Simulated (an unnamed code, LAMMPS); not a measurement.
# Liquid Na2CO3 at 1140 K (108 atoms) in motion

Aim: follow liquid Na2CO3 at 1140 K (108 atoms) for a short time with forces from DFT, then look at structure and electrons in the last frame.

Main program and level: unnamed code; Kohn-Sham DFT, PBE, PAW (set soft_2), plane waves.

## (1) Set-up

The cell holds 108 atoms: 18 C, 54 O and 36 Na. Its edges and angles: a = 11.716 Å, b = 11.716 Å, c = 11.716 Å, α = 90.0°, β = 90.0°, γ = 90.0°. 36 Na+, 18 CO3 2- placed at random, at 1.97 g/cm³; overlaps pushed apart, then 10 ps at 1540 K with harmonic planar carbonate ions with charges +1 on C and -1 on O; Joung-Cheatham ions (J. Phys. Chem. B 112, 9020 (2008)); charges of ions scaled by 0.8. Snapshot after 20 ps at 1140 K and fixed volume.

What the set-up can't give: The network of bonds at the start is that of the classical potential that made the cell. The Brillouin zone is sampled at Γ only, in a cell whose shortest periodic width is 12 Å.

## (2) How the cell was made

A classical potential supplies the starting structure, since it reaches far longer times than DFT.

This step: classical MD, harmonic planar carbonate ions with charges +1 on C and -1 on O; Joung-Cheatham ions (J. Phys. Chem. B 112, 9020 (2008)); charges of ions scaled by 0.8 (LAMMPS 22 Jul 2025 - Update 4).

in.lmp reads:

```
# liquid Na2CO3
units real
atom_style full
boundary p p p
bond_style harmonic
angle_style harmonic
dihedral_style opls
improper_style harmonic
special_bonds lj 0 0 0.5 coul 0 0 0.75
read_data data.lmp
neigh_modify delay 0 every 1 check yes one 4000
comm_modify cutoff 12.0
timestep 0.5
thermo_style custom step time temp pe press density
thermo_modify norm yes
# push overlapping molecules apart
pair_style soft 2.6
pair_coeff * * 0.0
variable a equal ramp(1,60)
fix ad all adapt 1 pair soft a * * v_a
velocity all create 1540 425168 mom yes dist gaussian
fix lim all nve/limit 0.03
fix lan all langevin 1540 1540 50 425169 zero yes
thermo 1000
run 3000 post no
unfix ad
pair_style lj/cut/coul/long 9.0
pair_modify mix arithmetic tail yes
pair_coeff 1 1 0.0860 3.4000   # C
pair_coeff 2 2 0.1553 3.1660   # O
pair_coeff 3 3 0.3526 2.1595   # Na
kspace_style pppm 1.0e-4
thermo 100
minimize 1e-5 1e-3 300 3000
# [... 15 lines left out ...]
compute msd all msd com yes
thermo 5000
fix md all nvt temp 1140 1140 100
run 20000 post no
print "== T1140: mean square displacement over the hold $(c_msd[4]:%.2f) A^2"
unfix md
uncompute msd
write_dump all custom T1140.dump id type xs ys zs modify sort id
```

The run is started by

```bash
lmp -in in.lmp -log none -nocite
```

Numbers of over 12 decimals in the logs are rounded to 6 here.

The program printed:

```text
LAMMPS (22 Jul 2025 - Update 4)
Reading data file ...
  orthogonal box = (0 0 0) to (11.71575 11.71575 11.71575)
  108 atoms
  orthogonal box = (0 0 0) to (11.71575 11.71575 11.71575)
  54 bonds
  54 angles
  18 impropers
   Step          Time           Temp          PotEng         Press         Density
         0   0              1540           0.053796484    15046.643      1.9700005
      1000   500            1565.1992      3.4287404      48440.288      1.9700005
      2000   1000           1449.85        2.7782723      46854.241      1.9700005
      3000   1500           1651.0013      3.076233       60979.222      1.9700005
[... 28 lines left out ...]
   Step          Time           Temp          PotEng         Press         Density
[... 4 lines left out ...]
   Step          Time           Temp          PotEng         Press         Density
[... 2 lines left out ...]
     25000   24000          1081.4911     -53.051747     -4671.4047      1.9700005
     30000   29000          1171.5706     -52.723377     -14537.312      1.9700005
     35000   34000          1263.5963     -52.926123     -2697.1638      1.9700005
     37000   36000          1168.7865     -52.45884       10469.77       1.9700005
== T1140: mean square displacement over the hold 13.84 A^2
```

The input also reads data.lmp (atoms, bonds and types; not printed here).

## (3) Single point at the start

A single point comes first, to see the forces before anything moves.

input.yaml reads:

```yaml
crystal:
  lattice:
    - [11.71575, 0.0, 0.0]
    - [0.0, 11.71575, 0.0]
    - [0.0, 0.0, 11.71575]
  atoms:
    - { symbol: C, position: [0.31955, 0.09018, 0.60437] }
    - { symbol: O, position: [0.40874, 0.10946, 0.54656] }
    - { symbol: O, position: [0.32669, 0.04444, 0.70223] }
    - { symbol: O, position: [0.23659, 0.14754, 0.58867] }
    - { symbol: C, position: [0.5722, 0.88849, 0.34705] }
    - { symbol: O, position: [0.56732, 0.96339, 0.42737] }
    - { symbol: O, position: [0.49502, 0.87974, 0.27438] }
    - { symbol: O, position: [0.66225, 0.83492, 0.32261] }
    - { symbol: C, position: [0.88152, 0.60498, 0.41878] }
    - { symbol: O, position: [0.85886, 0.70803, 0.43906] }
    - { symbol: O, position: [0.81621, 0.54184, 0.48089] }
    - { symbol: O, position: [0.97588, 0.57783, 0.35933] }
    - { symbol: C, position: [0.67984, 0.21316, 0.76673] }
    - { symbol: O, position: [0.6563, 0.30747, 0.71607] }
    - { symbol: O, position: [0.6392, 0.13161, 0.71416] }
    - { symbol: O, position: [0.76233, 0.19517, 0.83839] }
    - { symbol: C, position: [0.68378, 0.29855, 0.27794] }
    - { symbol: O, position: [0.63011, 0.21379, 0.32052] }
    - { symbol: O, position: [0.71558, 0.29211, 0.17705] }
    - { symbol: O, position: [0.67197, 0.39249, 0.33518] }
    - { symbol: C, position: [0.37289, 0.42354, 0.85245] }
    - { symbol: O, position: [0.36802, 0.35429, 0.77475] }
    - { symbol: O, position: [0.36076, 0.37651, 0.95465] }
    - { symbol: O, position: [0.34156, 0.52063, 0.83309] }
    - { symbol: C, position: [0.56555, 0.73939, 0.6888] }
    - { symbol: O, position: [0.46397, 0.76364, 0.69395] }
    - { symbol: O, position: [0.65028, 0.80742, 0.71194] }
    - { symbol: O, position: [0.58117, 0.63137, 0.66614] }
    - { symbol: C, position: [0.81595, 0.90078, 0.05665] }
    - { symbol: O, position: [0.74789, 0.88967, 0.97357] }
    - { symbol: O, position: [0.84648, 0.00314, 0.09257] }
    - { symbol: O, position: [0.88078, 0.81845, 0.08974] }
    - { symbol: C, position: [0.13647, 0.77117, 0.27114] }
    - { symbol: O, position: [0.16158, 0.67366, 0.21971] }
    - { symbol: O, position: [0.21572, 0.84183, 0.31099] }
    - { symbol: O, position: [0.04597, 0.81213, 0.24626] }
    - { symbol: C, position: [0.47767, 0.02463, 0.99014] }
    - { symbol: O, position: [0.48666, 0.06658, 0.08915] }
    - { symbol: O, position: [0.44698, 0.10057, 0.91599] }
    - { symbol: O, position: [0.46547, 0.91117, 0.9617] }
    - { symbol: C, position: [0.37817, 0.54758, 0.45561] }
    - { symbol: O, position: [0.32642, 0.52115, 0.36193] }
    - { symbol: O, position: [0.37572, 0.64744, 0.48008] }
    - { symbol: O, position: [0.44538, 0.47875, 0.50115] }
    - { symbol: C, position: [0.0886, 0.35962, 0.57919] }
    - { symbol: O, position: [0.99311, 0.3114, 0.59813] }
    - { symbol: O, position: [0.11692, 0.38411, 0.47587] }
    - { symbol: O, position: [0.12562, 0.42029, 0.6594] }
    - { symbol: C, position: [0.09705, 0.03836, 0.95247] }
    - { symbol: O, position: [0.04566, 0.97175, 0.87951] }
    - { symbol: O, position: [0.07406, 0.13011, 0.92363] }
    - { symbol: O, position: [0.16773, 0.00948, 0.02482] }
    - { symbol: C, position: [0.93394, 0.01739, 0.49109] }
    - { symbol: O, position: [0.02481, 0.99228, 0.44422] }
    - { symbol: O, position: [0.94685, 0.02471, 0.60246] }
    - { symbol: O, position: [0.84498, 0.05254, 0.43834] }
    - { symbol: C, position: [0.96918, 0.49147, 0.00976] }
    - { symbol: O, position: [0.87973, 0.52229, 0.03904] }
    - { symbol: O, position: [0.06754, 0.55391, 0.00878] }
    - { symbol: O, position: [0.9754, 0.40498, 0.95451] }
    - { symbol: C, position: [0.09781, 0.76323, 0.73065] }
    - { symbol: O, position: [0.0615, 0.68974, 0.7906] }
    - { symbol: O, position: [0.02852, 0.77712, 0.66196] }
    - { symbol: O, position: [0.20385, 0.7832, 0.72109] }
    - { symbol: C, position: [0.15061, 0.23708, 0.27817] }
    - { symbol: O, position: [0.05362, 0.21519, 0.25026] }
    - { symbol: O, position: [0.21662, 0.1438, 0.278] }
    - { symbol: O, position: [0.20783, 0.31512, 0.21928] }
    - { symbol: C, position: [0.53167, 0.63203, 0.13731] }
    - { symbol: O, position: [0.54923, 0.54855, 0.21147] }
    - { symbol: O, position: [0.43926, 0.66655, 0.11382] }
    - { symbol: O, position: [0.59761, 0.63603, 0.05184] }
    - { symbol: Na, position: [0.82576, 0.34025, 0.64438] }
    - { symbol: Na, position: [0.13758, 0.48546, 0.32549] }
    - { symbol: Na, position: [0.38432, 0.69838, 0.29422] }
    - { symbol: Na, position: [0.05673, 0.79822, 0.46022] }
    - { symbol: Na, position: [0.56519, 0.82641, 0.10727] }
    - { symbol: Na, position: [0.39772, 0.85828, 0.51138] }
    [... 24 atom lines left out ...]
    - { symbol: Na, position: [0.26746, 0.57955, 0.63179] }
    - { symbol: Na, position: [0.50305, 0.45071, 0.67592] }
    - { symbol: Na, position: [0.7426, 0.68764, 0.89767] }
    - { symbol: Na, position: [0.74774, 0.87572, 0.53327] }
    - { symbol: Na, position: [0.65357, 0.11943, 0.4994] }
    - { symbol: Na, position: [0.40544, 0.12316, 0.34104] }
kpoints:
  mp_grid: { grid: [1, 1, 1] }
hamiltonian:
  xc: pbe
scf:
  occupations: { method: fermi_dirac, width: 0.098 }
output:
  forces: true
```

The run is started by

```bash
dft run input.yaml --threads 4 --pin off --max-ram 8192MiB --backend cpu --events-out ev --progress --plain --runs-dir out
```

The program printed:

```text
Engine: dft, aarch64-unknown-linux-gnu
Pseudopotentials: kind: paw
Pseudopotential: C, paw, valence charge 4, recommended cutoff 420 eV (normal), C.paw
Pseudopotential: O, paw, valence charge 6, recommended cutoff 420 eV (normal), O.paw
Pseudopotential: Na, paw, valence charge 9, recommended cutoff 420 eV (normal), Na.paw
[... 5 lines on functional and potentials left out ...]
Crystal: 108 atoms, lattice volume = 1608.090 Å³
Basis set: ecut = 420 eV, 31439 PW (Γ), exchange–correlation on 160×160×160 points (8 copies of the dense FFT grid, shifted against one another)
Bands: 468, of which v1, the nominal top of the filled ones, is band 360 counted from 1 (359 counted from 0)
Symmetry: 1 space group operations
Space group: P1 (ITA 1), of the structure as read, at distance tolerance 1.2e-4 Å
k-points: 1
[... 7 lines on functional and potentials left out ...]
Initial density: superposition of atomic densities (neutral atoms: chi_scale 0, normalization atom), corrected by the library's trained network
Initial wavefunctions: pseudopotential atomic-orbital guess
Functional: x = pbe(κ = 0.804, μ = 0.219515), c = pbe(β = 0.066725)
SCF iter   1: F=—  HF=-88689.971622 eV  |F-HF|=—  |Δ(HF+E_count)|=         —  Δρ=3.49e-3  dr2=4.29e-1  ethr=1.77e-3  ⟨swp⟩=5.0  Hψ=1774  notcnv=0  defer=76
preconditioner: auto → Resta (q_TF=auto, 2.386 Å⁻¹)  ε∞=2.4  [insulator: Δε(μ)=1.637 eV  Ē_g=20.031 eV  σ=0.098 eV  W_gap=1.00  n_scr=364 (ndim 8)  ℏωp=23.6 eV  f_vac=0.267  D(μ)=0.01/eV (n_scr^D=0)  ε∞_Penn≈2.4]
SCF iter   2: F=—  HF=-88689.889048 eV  |F-HF|=—  |Δ(HF+E_count)|=   8.26e-2  Δρ=1.93e-3  dr2=9.53e-2  ethr=5.96e-5  ⟨swp⟩=2.0  Hψ=714  notcnv=0  defer=76
SCF iter   3: F=—  HF=-88689.884615 eV  |F-HF|=—  |Δ(HF+E_count)|=   4.43e-3  Δρ=9.61e-4  dr2=3.30e-2  ethr=1.32e-5  ⟨swp⟩=2.0  Hψ=680  notcnv=0  defer=25
automatic band count: iteration 3 solves 417 bands in place of 468: the levels show a gap, and the empty bands left out lie too high to hold charge; the band table lists the bands solved (type scf.n_extra_bands for more)
SCF iter   4: F=—  HF=-88689.883766 eV  |F-HF|=—  |Δ(HF+E_count)|=   8.49e-4  Δρ=6.00e-4  dr2=6.59e-3  ethr=4.59e-6  ⟨swp⟩=3.0  Hψ=574  notcnv=0  defer=25
SCF iter   5: F=—  HF=-88689.883698 eV  |F-HF|=—  |Δ(HF+E_count)|=   6.81e-5  Δρ=2.65e-4  dr2=1.15e-3  ethr=9.15e-7  ⟨swp⟩=3.0  Hψ=862  notcnv=0  defer=41
SCF iter   6: F=—  HF=-88689.883950 eV  |F-HF|=—  |Δ(HF+E_count)|=   2.52e-4  Δρ=1.02e-4  dr2=1.68e-4  ethr=1.60e-7  ⟨swp⟩=3.0  Hψ=758  notcnv=0  defer=41
SCF iter   7: F=—  HF=-88689.884017 eV  |F-HF|=—  |Δ(HF+E_count)|=   6.69e-5  Δρ=4.61e-5  dr2=3.11e-5  ethr=2.33e-8  ⟨swp⟩=3.0  Hψ=578  notcnv=0  defer=41
SCF iter   8: F=—  HF=-88689.883674 eV  |F-HF|=—  |Δ(HF+E_count)|=   3.43e-4  Δρ=1.37e-5  dr2=2.92e-6  ethr=4.32e-9  ⟨swp⟩=2.0  Hψ=734  notcnv=0  defer=41
SCF iter   9: F=—  HF=-88689.883680 eV  |F-HF|=—  |Δ(HF+E_count)|=   6.10e-6  Δρ=7.79e-6  dr2=8.91e-7  ethr=4.06e-10  ⟨swp⟩=2.0  Hψ=700  notcnv=0  defer=41
SCF iter  10: F=—  HF=-88689.883680 eV  |F-HF|=—  |Δ(HF+E_count)|=   4.04e-7  Δρ=2.95e-6  dr2=1.35e-7  ethr=1.24e-10  ⟨swp⟩=2.0  Hψ=653  notcnv=0  defer=41
SCF iter  11: F=-88689.883680 eV  HF=-88689.883680 eV  |F-HF|=2.48e-8  |Δ(HF+E_count)|=   1.03e-7  Δρ=9.08e-7  dr2=1.56e-8  ethr=1.39e-11  ⟨swp⟩=4.0  Hψ=1298  notcnv=0
SCF 1 converged in 11 iterations: F = -88689.883680 eV  dr2 = 1.56e-8
  greatest PAW one-centre occupation: 0.999 electrons in one spin orbital (limit 2), on the Na atom at site 90 (counted from 0), in its partial waves of l = 0
SCF converged after 11 iterations
Free energy (F): -88689.883680 eV
Harris-Foulkes:  -88689.883680 eV  (|F-HF|=2.48e-8)
Internal energy: -88689.873690 eV  (E = F + TS)
E sigma→0 (E₀):  -88689.878685 eV
Entropy (-TS):   -0.009990 eV (-0.093 meV/atom)
Fermi energy:    3.971198 eV
--- Per-component energies (eV) ---
  E_band       = -10241.027507
  E_kinetic    = 15582.197050
  E_local      = -81459.010584  (includes V_loc(G=0)·N_el)
  E_nonlocal   = 7259.308186
  E_hartree    = 29936.982427
  E_xc         = -6269.366299
  E_vxc        = -7977.532157  (∫ρ·V_xc dr)
  E_paw        = -19828.715762  (= ΣΔE_a)
  E_vpaw       = -3520.084091  (= ΣTr[D̂ρ^β])
  E_aug_tail   = 0.133752  (compensation charges beyond the density's cutoff)
  E_ewald      = -33911.402459
  E_smearing   = -0.009990  (= −TS)
  E_closure    = -0.000000  (closes the sum)
  Σ components = -88689.883680   (vs F -88689.883680, Δ=0.00e0)
--- Forces (eV/Å), atoms counted from 1 ---
  atom   1  C      3.53444408     1.11089860     1.32841178
  atom   2  O      2.31438750    -0.98761232    -2.12311187
  atom   3  O      0.47514680    -3.69968509     2.91857767
  atom   4  O     -7.63574458     3.43778018    -2.41090567
  atom   5  C      2.13215754     1.60870335    -0.52085957
  atom   6  O     -0.43768166    -0.31499584     1.53840581
  atom   7  O     -4.74609186    -0.12472604    -1.50293637
  atom   8  O      2.83297467    -1.37709194     0.80351244
  atom   9  C      1.56691384     0.16850244     1.20570307
  atom  10  O      0.70050171     4.15207110    -0.74465945
  atom  11  O      0.60343446    -3.51295095    -0.20786889
  atom  12  O     -2.81019127    -0.77224601     0.59984444
  atom  13  C      3.24337872     0.44005958    -0.71246284
  atom  14  O     -0.41837449     3.61070309     0.90021126
[...]
atom 107  Na    -0.20706365     0.14108176    -0.14630704
  atom 108  Na     0.36460382    -0.93163395     0.60384825
  max |Σ_I F_I| component: 1.07e-4 eV/Å
```

Run time: 18 s. Hardware: 4 threads of Arm Neoverse V2, shared host; peak memory 2.2 GiB; 70 s of CPU time.

In the SCF lines HF is the Harris–Foulkes energy and dr2 the Hartree energy of the density residual, in eV; the loop may stop once dr2 is under the threshold and the program's other checks hold. Hψ counts applications of the Hamiltonian.

Numbers from this run:

```yaml
free_energy: -88689.8837 eV
free_energy_per_atom: -821.2026 eV/atom
scf_cycles: 11
r_m_s_force_component: 2.715 eV/Å
longest_force: 16.24 eV/Å
fermi_energy: 3.971 eV
```

The r.m.s. force component of 2.7 eV/Å sets the starting point.

Neighbours are counted within 3.09 Å (O-Na), 1.73 Å (O-C).

Length of the force by element and coordination:

```csv
element,coordination,atoms,mean length of the force (eV/Å),spread,least,most
C,all,18,5.51,2.42,1.98,11.1
Na,all,36,0.74,0.33,0.147,1.41
Na,4,7,0.637,0.278,0.156,1.17
Na,5,17,0.774,0.327,0.147,1.33
Na,6,7,0.626,0.330,0.174,1.15
Na,7,5,0.929,0.293,0.623,1.41
O,all,54,4.59,3.26,1.33,16.2
O,3,5,5.90,5.36,1.47,16.2
O,4,19,4.49,3.31,1.33,13.2
O,5,27,4.41,2.75,1.44,13.2
O,6,3,4.78,1.55,3.02,6.79
```

[end of part 1 of 3]

[Logs are printed without paths, hosts, clocks, repeated set-up lines and the standing remarks that a program may print on its own settings, such as how far it seeks lower states.]

[Hosts, paths, dates, database ids (printed as entryN), source tags and the programs' standing remarks are cut or masked in the printed files.]
